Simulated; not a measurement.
## Mn2As: exchange against doping, a fit and a prediction

How does one exchange coupling of Mn2As follow doping? One row of the series is withheld as a test of the fit.

Method: PBEsol; plane-wave spin-polarised DFT, collinear, default PAW files, exchange couplings from one run's states.

In doubt: couplings from runs with rigid moments are approximate, which bears on exchange couplings and what follows from them; warnings of the run leave room for a lower electronic state (in some of the runs), so energies may not be the lowest and differences between runs may mislead.

### 1. The structure

The structure is tetragonal, space group P4/nmm (No. 129). Conventional cell: a = 3.769 Å, b = 3.769 Å, c = 6.278 Å, α = 90.00°, β = 90.00°, γ = 90.00°. Nearest to Mn lie 4 As at 2.51 Å and 8 Mn at 2.67 to 2.80 Å. Nearest to Mn lie 5 As at 2.54 to 2.70 Å and 4 Mn at 2.80 Å. Nearest to As lie 9 Mn at 2.51 to 2.70 Å. Farther neighbours are not listed.

### 2. The reference run

The input, input.yaml:

```yaml
crystal:
  lattice:
    - [3.769, 0.0, 0.0]
    - [0.0, 3.769, 0.0]
    - [0.0, 0.0, 6.278]
  atoms:
    - { symbol: Mn, position: [0.0, 0.0, 0.0], spin: 2.1 }
    - { symbol: Mn, position: [0.5, 0.5, 0.0], spin: 2.1 }
    - { symbol: Mn, position: [0.5, 0.0, 0.67], spin: -3.4 }
    - { symbol: Mn, position: [0.0, 0.5, 0.33], spin: -3.4 }
    - { symbol: As, position: [0.5, 0.0, 0.265] }
    - { symbol: As, position: [0.0, 0.5, 0.735] }
magnetization:
  spin_polarized: true
kpoints:
  mp_grid: { grid: [12, 12, 8] }
  band_path:
    path:
      - [0.0, 0.0, 0.0]
      - [0.0, 0.5, 0.0]
      - [0.5, 0.5, 0.0]
      - [0.0, 0.0, 0.0]
      - [0.0, 0.0, 0.5]
      - [0.0, 0.5, 0.5]
      - [0.5, 0.5, 0.5]
    npoints: 11
hamiltonian:
  xc: pbesol
scf:
  occupations: { method: fermi_dirac, width: 0.1 }
  lower_state_search: "off"
output:
  write_bands: true
  eigenstates:
    nscf_kmesh: { grid: [14, 14, 10] }
    top_band: c67
    exchange_couplings: { magnetic: [{ species: Mn }] }
checkpoint:
  read: ground.run
```

Command:

```console
> dft run input.yaml --threads 4 --pin off --max-ram 8192MiB --backend cpu --events-out ev --progress --plain --runs-dir out
```

Numbers of over 12 decimals in the logs are rounded to 6 here.

What it wrote:

```text
[...]
k-point 0 ↑: bands = [... 41 lower, 15.0878, 15.3847, 15.3847, 15.4878, 15.6711, 15.6805, 15.7970, 16.0070, ... 12 higher]
  k-point 1 ↑: bands = [... 41 lower, 14.8799, 15.2845, 15.2845, 15.6502, 15.6621, 15.7696, 15.7970, 16.0274, ... 12 higher]
  k-point 2 ↑: bands = [... 41 lower, 14.6050, 15.0693, 15.0693, 15.6071, 15.7970, 15.8892, 15.9002, 16.0691, ... 12 higher]
  k-point 139 ↓: bands = [... 41 lower, 13.1949, 13.8581, 13.8581, 14.0688, 14.0688, 14.1606, 14.1606, 15.9399, ... 12 higher]
[key lines of the parts left out:]
SCF converged after 2 iterations
Magnetization: -2.7458 μB (43.6271 up, 46.3729 down)
Free energy (F): -25101.755997 eV
Fermi energy:    15.089933 eV
```

Run time: 4.5 min. Hardware: 4 threads of Arm Neoverse V2, shared host; peak memory 2.4 GiB; 17 min of CPU time.

No rotation is typed; constrained moments failed or did not fit here, and the run fell back to rigid ones.

The state is ferrimagnetic, the couplings are taken by the formula for rigid moments, and E = −Σ J_ij e_i·e_j over ordered pairs of unit vectors. The series follows the Mn–Mn pairs at 2.80 Å that are the strongest in this run. The other runs add or remove electrons against a uniform background charge and converge the same order anew.

### 3. The series

| added electrons n (a cell) | J (meV) | mean-field temperature (K) | largest moment (μB) | cheapest rotation on the mesh | gap |
| --- | --- | --- | --- | --- | --- |
| -1 | -22.96 | 941 | 3.48 | negative | none |
| -0.4 | ? | ? | ? | ? | ? |
| 0 | -17.65 | 661 | 3.41 | not negative | none |
| +0.4 | -13.77 | 693 | 3.39 | not negative | none |

The cheapest rotation is the lowest energy of a small turn of the moments; a negative one marks a state that is not the lowest by its couplings. Wanted: J at added electrons n = -0.4.

### 4. The fit

J follows the band filling; over a short range a straight line is the first thing to try: |J| = a + b n.

| x = n | y = \|J\| | x − x̄ | y − ȳ | fit |
| --- | --- | --- | --- | --- |
| -1 | 22.96 | -0.8 | 4.83 | 23.19 |
| 0 | 17.65 | 0.200 | -0.477 | 16.86 |
| 0.4 | 13.77 | 0.6 | -4.36 | 14.33 |

With x̄ = -0.2000 and ȳ = 18.13, least squares gives b = Σ(x − x̄)(y − ȳ)/Σ(x − x̄)² = -6.323 and a = ȳ − b x̄ = 16.86. At x = -0.4 the line gives y = 19.39, so J = -19.4 meV.

### 5. Summary of results

| Item | Value |
| --- | --- |
| J predicted by the fit | -19.4 meV |
| J of the withheld run | -20.8 meV |
| mean-field temperature of the withheld run | 697 K |
| largest moment of the withheld run | 3.43 μB |
| its cheapest rotation and gap | negative, none |

What this shows: The fit predicts -19.4 meV, and the withheld run gave -20.8 meV: a miss of 6.6 %. The line holds the rows used within 5 % of J. The size of J changes by -6.3 meV for each added electron a cell. In 2 of the 4 runs the program gave no Tyablikov temperature (state not lowest). Where the cheapest rotation is negative the state is not the lowest by its own couplings, or nearly so, and the mean-field temperature can be that of another order; the fit is made on J alone.

What this leaves open: Couplings at rigid moments can miss size and sign. Doping is by a uniform background charge. Temperatures are mean-field values for classical spins, which lie above the model's own transition. Against total energies, these couplings put the other orders at 54 meV («antiferro +−+−», self-consistent 72), 176 meV («ferro ++++», self-consistent 92) and 81 meV («antiferro q=(0,0,1/2) +−−++−+−», self-consistent 95) a magnetic atom above «antiferro ++−−» (free energies at a smearing of 0.1 eV; pairs out to 8.0 Å, the last 1 Å of which moves the sums by up to 17 meV; q in fractions of the reciprocal vectors of the smallest cell). The cell is a database entry; whether it is the phase that this substance takes at low temperature was not checked, so the results belong to this structure alone. The program's own search for lower states was off in the run that this rests on.

[Logs and program files are shortened in this print: banners, set-up blocks, solver, clock and traceback lines can be left out without a mark of their own.]

[Logs are printed without paths, hosts, clocks, repeated set-up lines and the standing remarks that a program may print on its own settings, such as how far it seeks lower states.]

[Hosts, paths, dates, database ids (printed as entryN), source tags and the programs' standing remarks are cut or masked in the printed files.]

[Where a cell is said to come from a database of computed structures, the database is the Materials Project.]
